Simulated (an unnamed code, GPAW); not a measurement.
# MgCl2 (model structure) sheet: optical absorption, part 2 of 2

Aim: how much light one layer of MgCl2 (model structure) absorbs, and at which energies. The structure is a model built here, which may or may not match a known phase. The cell is first relaxed with the unnamed code.

GPAW 26.7.0; DFT, PBE, plane-wave PAW (GPAW data sets), scalar-relativistic, RPA, optical limit.

So far: Starting point; Relaxation.

### 3. Ground state

The self-consistent density comes first; it also tells whether there is a gap, which decides the occupations and the need for a Drude term.

This step: DFT, PBE, plane-wave PAW (GPAW data sets), scalar-relativistic, ground state (GPAW 26.7.0).

The cell differs from the one that the last finished run ended in (c 29.503 → 18.874 Å).

gs.py reads:

```python
from ase import Atoms
from ase.dft.bandgap import bandgap
from gpaw import GPAW, PW, FermiDirac

atoms = Atoms(['Cl', 'Cl', 'Mg'],
              cell=[[3.676434386501, 0.007093225398, 0.000000000000],
                    [1.832074279861, 3.187432186756, 0.000000000000],
                    [0.000000000000, 0.000000000000, 18.873966840000]],
              scaled_positions=[[0.000504243333, 0.998826353333, 0.572705708000],
                                [0.333837576667, 0.332159686667, 0.427294292000],
                                [0.667170910000, 0.665493020000, 0.500000000000]],
              pbc=[True, True, False])
atoms.calc = GPAW(mode=PW(500), xc='PBE', kpts={'size': (7, 7, 1), 'gamma': True},
                  occupations=FermiDirac(0.05), maxiter=150, txt='gs.txt')
print('energy (eV)', atoms.get_potential_energy())
print('Fermi level (eV)', atoms.calc.get_fermi_level())
print('valence electrons', atoms.calc.get_number_of_electrons())
print('gap (eV)', bandgap(atoms.calc, output=None)[0])
print('direct gap (eV)', bandgap(atoms.calc, direct=True, output=None)[0])
atoms.calc.write('gs.gpw')
```

On the command line:

```sh
OMP_NUM_THREADS=1 python gs.py
```

Numbers of over 12 decimals in the logs are rounded to 6 here.

What it wrote:

```text
__  _  _
 | _ |_)|_||  |
 |__||  | ||/\| - 26.7.0

Versions:
  Python: 3.12.14
  ASE:    3.29.0
  Numpy:  2.5.5
  Scipy:  1.18.1
  Libxc:  7.0.0

Input parameters:
  mode=PW(ecut=500.0),
  kpts=MonkhorstPack(size=(7, 7, 1), gamma=True),
  maxiter=150,
  occupations=Occupations(name='fermi-dirac', width=0.05, fixmagmom=False),
  xc=XC(name='PBE')

Diagonalizing LCAO Hamiltonian
Converting LCAO to pw mode

        Cl

            Mg

       Cl

Atoms  # Å, Bohr magnetons
|   | symbol |        x |        y |         z |    initial magnetic moments |
| 0 |     Cl | 1.831778 | 3.183695 | 10.809229 | ( 0.0000,  0.0000,  0.0000) |
| 1 |     Cl | 1.835873 | 1.061104 |  8.064738 | ( 0.0000,  0.0000,  0.0000) |
| 2 |     Mg | 3.672043 | 2.125946 |  9.436983 | ( 0.0000,  0.0000,  0.0000) |

Unit cell  # Å
| periodic |        x |        y |         z |   lengths |    angles |
|      yes | 3.676434 | 0.007093 |  0.000000 |  3.676441 | 90.000000 |
|      yes | 1.832074 | 3.187432 |  0.000000 |  3.676441 | 90.000000 |
|       no | 0.000000 | 0.000000 | 18.873967 | 18.873967 | 60.000000 |

Number of symmetries: 1
Symmetry operations  # r_c * U_cc + t_c -> r_c
|   | kind |            matrix            |
| 0 |  E   |  1, 0, 0,  0, 1, 0,  0, 0, 1 |

BZ-sampling:
  Number of BZ points: 49
  Number of IBZ points: 25

  Monkhorst-Pack size: [7, 7, 1]
  Monkhorst-Pack shift: [0, 0, 0]

K-points  # in reciprocal-cell coordinates
|     |                                coordinates |     weight |
|   0 | (  0.00000000,   0.00000000,   0.00000000) | 0.02040816 |
|   1 | (  0.00000000,   0.14285714,   0.00000000) | 0.04081633 |
|   2 | (  0.00000000,   0.28571429,   0.00000000) | 0.04081633 |
|   3 | (  0.00000000,   0.42857143,   0.00000000) | 0.04081633 |
|   4 | (  0.14285714,  -0.42857143,   0.00000000) | 0.04081633 |
|   5 | (  0.14285714,  -0.28571429,   0.00000000) | 0.04081633 |
|   6 | (  0.14285714,  -0.14285714,   0.00000000) | 0.04081633 |
|   7 | (  0.14285714,   0.00000000,   0.00000000) | 0.04081633 |
|   8 | (  0.14285714,   0.14285714,   0.00000000) | 0.04081633 |
|   9 | (  0.14285714,   0.28571429,   0.00000000) | 0.04081633 |
| ... |                                            |            |
|  24 | (  0.42857143,   0.42857143,   0.00000000) | 0.04081633 |

Plane wave coefficients: 5627
Cutoff: 500.0 eV

Spin-components: 1 (collinear spins)
Bands:           16
Projectors:      15
Spin-degeneracy: 2
Datatype:        complex128

Parallelization:
  kpt:    1
  domain: 1
  band:   1

Density:
  Valence electrons: 24.0
  Components: 1
  Grid points: [20 20 98]
  Charge: 0.0  # |e|

Potential:
  Grid points: [20 20 98]

species:
  Cl:
    name:    Chlorine
    id:
    Z:       17.0
    valence: 7
    core:    10
    charge:  0.0  # [|e|]
    compensation charges:
      type: gauss
      rc: 0.25  # [Å]
      lmax: 2
    cutoffs:
      filter: 1.40  # [Å]
      core: 1.49  # [Å]
    projectors
    | kind |    occ | energy [eV] | rcut [Å] |
    |   3s |  2.000 |     -20.689 |    0.794 |
    |   3p |  5.000 |      -8.594 |    0.794 |
    |    s |        |       6.523 |    0.794 |
    |    p |        |      18.617 |    0.794 |
    |    d |        |       0.000 |    0.794 |

    Using partial waves for Cl as LCAO basis

  Mg:
    name:    Magnesium
    id:
    Z:       12.0
    valence: 10
    core:    2
    charge:  0.0  # [|e|]
    compensation charges:
      type: gauss
      rc: 0.33  # [Å]
      lmax: 2
    cutoffs:
      filter: 1.86  # [Å]
      core: 0.54  # [Å]
    projectors
    | kind |    occ | energy [eV] | rcut [Å] |
    |   2s |  2.000 |     -79.840 |    1.090 |
    |   3s |  2.000 |      -4.705 |    1.090 |
    |   2p |  6.000 |     -46.613 |    1.085 |
    |   3p |  0.000 |      -1.330 |    1.085 |
    |    d |        |       0.000 |    1.037 |

    Using partial waves for Mg as LCAO basis

Reference energy: -30559.543680  # eV

eigensolver:
  PPCG
  Converge bands: occupied
  niter=2

density mixing:
  MSR1-Mixer
  Pratt-step length: 0.05
  Maximum mixing coefficient: 0.75
  Old densities: 10
  SVD Regularization: 0.005
  Good broyden scale: 1.0
  Trust region scale: 1.0
  Backstep threshold: 4.0
  History deletion threshold: 6.0
  Fourier metric: weight=20.0, sigma=0.015

occupation numbers:
  Fermi-Dirac:
    width: 0.0500  # eV

poisson solver:
  ecut: 4000.0  # eV

xc functional:
  name: PBE with 2 nearest neighbor stencil

convergence criteria:
- Maximum [total energy] change in last 3 cyles: 0.0005 eV / valence electron
- Maximum integral of absolute [dens]ity change: 0.0001 electrons / valence electron
- Maximum integral of absolute [eigenst]ate change: 4e-08 eV^2 / valence electron
maximum number of iterations: 150

SCF iterations
|iter     |      energy | eigst |  dens |
|iter:   1||  -11.059297 | +0.00 |       |
|iter:   2||  -11.018751 | -1.33 | -1.26 |
|iter:   3||  -10.849335 | -0.99 | -1.29 |
|iter:   4||  -10.819886 | -1.42 | -1.73 |
|iter:   5||  -10.821036 | -2.59 | -2.07 |
|iter:   6||  -10.821982c| -3.01 | -2.43 |
|iter:   7||  -10.822027c| -3.52 | -3.34 |
|iter:   8||  -10.822036c| -3.89 | -3.83 |
|iter:   9||  -10.822039c| -4.21 | -4.67c|
|iter:  10||  -10.822041c| -4.53 | -5.14c|
|iter:  11||  -10.822042c| -4.98 | -5.46c|
|iter:  12||  -10.822042c| -5.33 | -5.78c|
|iter:  13||  -10.822042c| -6.00 | -5.96c|
|iter:  14||  -10.822042c| -6.39 | -6.19c|
|iter:  15||  -10.822042c| -6.69 | -6.36c|
|iter:  16||  -10.822042c| -7.02 | -6.58c|
|iter:  17||  -10.822042c| -7.28 | -6.33c|
|iter:  18||  -10.822042c| -7.52c| -6.75c|

Converged in 18 steps
Energy contributions relative to reference atoms: (reference = -30559.543680)

Energy contributions:
  Kinetic:           8.455738
  Coulomb:          -8.105636
  Zero:             -0.007675
  External:          0.000000
  Xc:              -11.164469
  Entropy:          -0.000000
  Spinorbit:         0.000000
  ----------------------------
  Free energy:     -10.822042
  Extrapolated:    -10.822042

dipole moment: (-6.373786, 12.146573, 0.000022)  # |e|*Ang

Fermi level: -2.670
Eigenvalues  # (at kpt = [0.000, 0.000, 0.000])
| band index |      eig [eV] | occ [0-2] |
|          0 |       -79.055 |     2.000 |
|        ... |               |           |
|          4 |       -18.956 |     2.000 |
|          5 |       -18.301 |     2.000 |
|          6 |        -7.993 |     2.000 |
|          7 |        -5.970 |     2.000 |
|          8 |        -5.970 |     2.000 |
|          9 |        -5.818 |     2.000 |
|         10 |        -5.604 |     2.000 |
|         11 |        -5.604 |     2.000 |
|         12 |         0.379 |     0.000 |
|         13 |         1.611 |     0.000 |
|         14 |         2.427 |     0.000 |
|         15 |         2.474 |     0.000 |

Gap: 5.983 eV
Transition (v -> c):
  (s=0, k=0, n=11, [0.00, 0.00, 0.00]) -> (s=0, k=0, n=12, [0.00, 0.00, 0.00])
No difference between direct/indirect transitions
vacuum-level: 2.695  # V

--- standard output ---
energy (eV) -10.822042
Fermi level (eV) -2.670324
valence electrons 24.0
gap (eV) 5.982641
direct gap (eV) 5.982641
```

Read-outs, printed or worked out from the files:

```
energy                 : -10.82 eV
Fermi energy           : -2.670 eV
gap on the k-mesh      : 5.983 eV
direct gap on the mesh : 5.983 eV
electrons              : 24
```

There is a gap, 5.98 eV on this mesh (points off the mesh can give less), so no carriers' term is needed.

### 4. Bands for the response

The response needs many more empty bands than the density does.

This step: DFT, PBE, plane-wave PAW (GPAW data sets), scalar-relativistic, bands at fixed density (GPAW 26.7.0).

nscf.py reads:

```python
from ase.dft.bandgap import bandgap
from gpaw import GPAW, FermiDirac

calc = GPAW('gs.gpw').fixed_density(kpts={'size': (18, 18, 1), 'gamma': True}, nbands=55, convergence={'bands': 49},
                                    occupations=FermiDirac(0.001), txt='nscf.txt')
print('gap (eV)', bandgap(calc, output=None)[0])
print('direct gap (eV)', bandgap(calc, direct=True, output=None)[0])
print('top band over the Fermi level (eV)', min(calc.get_eigenvalues(kpt=k)[48] for k in range(len(calc.get_ibz_k_points()))) - calc.get_fermi_level())
calc.write('full.gpw', mode='all')
```

On the command line:

```sh
OMP_NUM_THREADS=1 python nscf.py
```

What it wrote:

```text
Diagonalizing LCAO Hamiltonian
Converting LCAO to pw mode
convergence criteria:
- Maximum integral of absolute [eigenst]ate change: 4e-08 eV^2 / valence electron
maximum number of iterations: 150

SCF iterations
|iter     |      energy | eigst |  dens |
|iter:   1||             | +3.61 |       |
|iter:   2||             | +2.32 |       |
|iter:   3||             | +1.54 |       |
|iter:   4||             | +0.63 |       |
|iter:   5||             | -0.06 |       |
|iter:   6||             | -0.86 |       |
|iter:   7||             | -1.47 |       |
|iter:   8||             | -2.18 |       |
|iter:   9||             | -2.75 |       |
|iter:  10||             | -3.40 |       |
|iter:  11||             | -3.94 |       |
|iter:  12||             | -4.56 |       |
|iter:  13||             | -5.09 |       |
|iter:  14||             | -5.64 |       |
|iter:  15||             | -6.10 |       |
|iter:  16||             | -6.54 |       |
|iter:  17||             | -6.94 |       |
|iter:  18||             | -7.26 |       |
|iter:  19||             | -7.57c|       |
SCF steps: 19
  __  _  _
 | _ |_)|_||  |
 |__||  | ||/\| - 26.7.0

Versions:
  Python: 3.12.14
  ASE:    3.29.0
  Numpy:  2.5.5
  Scipy:  1.18.1
  Libxc:  7.0.0

Input parameters:
  mode=PW(ecut=500.0),
  convergence={'bands': 49},
  gpts=array([20, 20, 98]),
  kpts=MonkhorstPack(size=(18, 18, 1), gamma=True),
  maxiter=150,
  nbands=55,
  occupations=Occupations(name='fermi-dirac', width=0.001, fixmagmom=False),
  parallel={},
  xc=XC(name='PBE')

--- standard output ---
gap (eV) 5.982641
direct gap (eV) 5.982641
top band over the Fermi level (eV) 17.997791
```

### 5. Dielectric function, RPA

Local fields let the induced charge screen the field inside the cell, which as a rule lowers ε, most along directions where the density is uneven.

This step: DFT, PBE, plane-wave PAW (GPAW data sets), scalar-relativistic, RPA, optical limit (GPAW 26.7.0).

df.py reads:

```python
from gpaw.response.df import DielectricFunction

df = DielectricFunction('full.gpw', frequencies={'type': 'nonlinear', 'domega0': 0.03, 'omega2': 8},
                        ecut=60,
                        eta=0.15,
                        nbands=49,
                        truncation='2D',
                        txt='df.txt')
for direction in ['x', 'z']:
    df.get_polarizability(xc='RPA', direction=direction, filename=f'df_{direction}.csv')
```

On the command line:

```sh
OMP_NUM_THREADS=1 python df.py
```

What it wrote:

```text
Using integrator: PointIntegrator
NonLinearFrequencyDescriptor(from 0.000 to 97.120 eV, 538 points)
Nonperiodic BCs:  [False False  True]
Using integrator: PointIntegrator
NonLinearFrequencyDescriptor(from 0.000 to 97.120 eV, 538 points)
Nonperiodic BCs:  [False False  True]

Calculating chi0 body with:
    Ground state adapter containing:
    Number of spins: 1
    Number of kpoints: 324
    Number of irreducible kpoints: 164
    Number of completely occupied states: 12
    Number of partially occupied states: 12

    Linear response parametrization:
    q_c: [0.0, 0.0, 0.0]
    Number of frequency points: 538
    Planewave cutoff: 60.0
    Number of bands: 49
    Number of planewaves: 245
    Broadening (eta): 0.15

Integrating chi0 body.

Symmetries of q_c:
    Direct symmetries (Uq -> q): 1
    Indirect symmetries (TUq -> q): 1
In total 2 allowed symmetries.

164 groups of equivalent kpoints. 49.382716% reduction.

Integral kind: spectral function

Calculating chi0 optical extensions with:
    Ground state adapter containing:
    Number of spins: 1
    Number of kpoints: 324
    Number of irreducible kpoints: 164
    Number of completely occupied states: 12
    Number of partially occupied states: 12

    Linear response parametrization:
    Number of frequency points: 538
    Planewave cutoff: 60.0
    Number of bands: 49
    Number of planewaves: 245
    Broadening (eta): 0.15
Integrating chi0 head and wings.

Symmetries of q_c:
    Direct symmetries (Uq -> q): 1
    Indirect symmetries (TUq -> q): 1
In total 2 allowed symmetries.

164 groups of equivalent kpoints. 49.382716% reduction.

Integral kind: spectral function wings
```

Read-outs, printed or worked out from the files:

- static polarisability along x: 0.7976 Å
- strongest absorbance peak: 8.501 eV
- peak absorbance: 11.94 %

Some rows of df_x.csv (energy; Re and Im without local fields; Re and Im with them):

```text
0.000000, 1.032047, -0.000000, 0.797624, -0.000000
0.429336, 1.034160, 0.001482, 0.799166, 0.001082
0.878195, 1.040958, 0.003080, 0.804128, 0.002249
1.347938, 1.053343, 0.004865, 0.813176, 0.003556
1.840057, 1.072610, 0.006941, 0.827269, 0.005081
2.356191, 1.100675, 0.009471, 0.847839, 0.006951
2.898142, 1.140482, 0.012731, 0.877110, 0.009382
3.467895, 1.196822, 0.017234, 0.918759, 0.012786
4.067647, 1.278212, 0.024086, 0.979468, 0.018081
4.699832, 1.402157, 0.036313, 1.073459, 0.027883
5.367152, 1.617274, 0.068070, 1.242478, 0.055121
6.072622, 1.994107, 0.449820, 1.547608, 0.414950
6.819608, 1.953387, 0.620076, 1.374295, 0.568769
7.611886, 2.736994, 1.197528, 1.816099, 0.920009
8.453705, 1.261220, 3.398709, 1.000703, 2.504623
9.349861, 0.693414, 2.229239, 0.149063, 1.354214
10.305790, 0.108465, 2.225928, 0.020230, 1.201561
11.327680, -1.156909, 2.675522, 0.213794, 1.421903
12.422601, -1.045919, 1.220530, -0.350086, 1.061500
13.598673, -0.738133, 0.862298, -0.360205, 0.601311
14.865263, -0.843446, 0.483846, -0.442613, 0.666710
```

The absorbance of the free sheet, E ∥ x has structure finer than the step of the table below, so its rows give means over 0.5 eV, whole bins alone (the curve runs from 0 to 15.0 eV). Peaks (eV: height): 8.52: 11.9, 11.56: 10.4, 14.40: 6.64.

Values under the direct gap are tails of Lorentzian lines. The absorbance of the free sheet, E ∥ x by photon energy; means over each step:

```csv
photon energy (eV),"absorbance of the free sheet, E ∥ x (%)"
0.5,4.4e-4
1.0,0.00168
1.5,0.00388
2.0,0.00723
2.5,0.0121
3.0,0.0191
3.5,0.0292
4.0,0.0446
4.5,0.0696
5.0,0.118
5.5,0.258
6.0,1.23
6.5,2.14
7.0,2.48
7.5,3.75
8.0,7.51
8.5,11.2
9.0,8.72
9.5,7.43
10.0,8.12
10.5,7.08
11.0,7.78
11.5,9.91
12.0,8.62
12.5,7.69
13.0,6.92
13.5,5.31
14.0,6.09
14.5,6.47
```

The Im polarisability per area has structure finer than the step of the table below, so its rows give means over 0.5 eV, whole bins alone (the curve runs from 0 to 15.0 eV). Peaks (eV: height): E ∥ x 8.52: 2.51, 11.56: 1.59; E ∥ z 10.59: 0.157, 13.77: 0.251.

Values under the direct gap are tails of Lorentzian lines. Im polarisability per area against photon energy; means over each step:

| photon energy (eV) | E ∥ x (Å) | E ∥ z (Å) |
| --- | --- | --- |
| 0.5 | 0.00126 | 1.5e-4 |
| 1.0 | 0.00258 | 3.0e-4 |
| 1.5 | 0.00402 | 4.6e-4 |
| 2.0 | 0.00564 | 6.3e-4 |
| 2.5 | 0.00756 | 8.2e-4 |
| 3.0 | 0.00994 | 0.00102 |
| 3.5 | 0.0131 | 0.00127 |
| 4.0 | 0.0174 | 0.00156 |
| 4.5 | 0.0242 | 0.00195 |
| 5.0 | 0.0368 | 0.00253 |
| 5.5 | 0.0734 | 0.00364 |
| 6.0 | 0.323 | 0.00902 |
| 6.5 | 0.528 | 0.0241 |
| 7.0 | 0.571 | 0.0316 |
| 7.5 | 0.817 | 0.0381 |
| 8.0 | 1.60 | 0.0387 |
| 8.5 | 2.34 | 0.0634 |
| 9.0 | 1.68 | 0.0773 |
| 9.5 | 1.33 | 0.0854 |
| 10.0 | 1.39 | 0.105 |
| 10.5 | 1.14 | 0.154 |
| 11.0 | 1.21 | 0.147 |
| 11.5 | 1.51 | 0.111 |
| 12.0 | 1.24 | 0.105 |
| 12.5 | 1.05 | 0.121 |
| 13.0 | 0.900 | 0.121 |
| 13.5 | 0.654 | 0.190 |
| 14.0 | 0.728 | 0.209 |
| 14.5 | 0.751 | 0.238 |

Table of Re polarisability per area by photon energy:

| photon energy (eV) | E ∥ x (Å) | E ∥ z (Å) |
| --- | --- | --- |
| 0.0 | 0.798 | 0.278 |
| 0.5 | 0.800 | 0.278 |
| 1.0 | 0.806 | 0.279 |
| 1.5 | 0.817 | 0.280 |
| 2.0 | 0.833 | 0.282 |
| 2.5 | 0.855 | 0.285 |
| 3.0 | 0.884 | 0.288 |
| 3.5 | 0.922 | 0.291 |
| 4.0 | 0.972 | 0.296 |
| 4.5 | 1.04 | 0.302 |
| 5.0 | 1.14 | 0.309 |
| 5.5 | 1.29 | 0.319 |
| 6.0 | 1.56 | 0.334 |
| 6.5 | 1.40 | 0.341 |
| 7.0 | 1.50 | 0.345 |
| 7.5 | 1.76 | 0.353 |
| 8.0 | 2.06 | 0.363 |
| 8.5 | 0.814 | 0.378 |
| 9.0 | 0.0839 | 0.381 |
| 9.5 | 0.236 | 0.375 |
| 10.0 | 0.162 | 0.407 |
| 10.5 | 0.0707 | 0.379 |
| 11.0 | 0.240 | 0.346 |
| 11.5 | 0.0355 | 0.342 |
| 12.0 | -0.440 | 0.380 |
| 12.5 | -0.370 | 0.396 |
| 13.0 | -0.484 | 0.437 |
| 13.5 | -0.430 | 0.498 |
| 14.0 | -0.251 | 0.433 |
| 14.5 | -0.398 | 0.507 |

### 6. Outcome

```json
{
 "static polarisability along x": "0.798 Å",
 "strongest absorbance peak": "8.50 eV",
 "peak absorbance": "11.9 %"
}
```

In words: At this level (PBE, RPA) the MgCl2 sheet has a static in-plane polarisability of 0.80 Å and absorbs 0.0 % of green light at normal incidence. In the base run the highest peak of the absorbance is 11.9 % of normally incident light, at 8.50 eV (E ∥ x, up to 15 eV). On the mesh the gap is 5.98 eV and the least direct gap 5.98 eV. Excitons and phonon-assisted transitions are missing; PBE gaps are as a rule too small, which pulls the onset down and the polarisability up. The sum runs over mesh points, so small or evenly spaced maxima can still be ripples of the mesh. GPAW gives the polarisability directly, with the Coulomb interaction cut off across the sheet.

[Machine, clock and banner lines and Python warnings are left out of the logs.]

[Logs are printed without paths, hosts, clocks, repeated set-up lines and the standing remarks that a program may print on its own settings, such as how far it seeks lower states.]

[Hosts, paths, dates, database ids (printed as entryN), source tags and the programs' standing remarks are cut or masked in the printed files.]
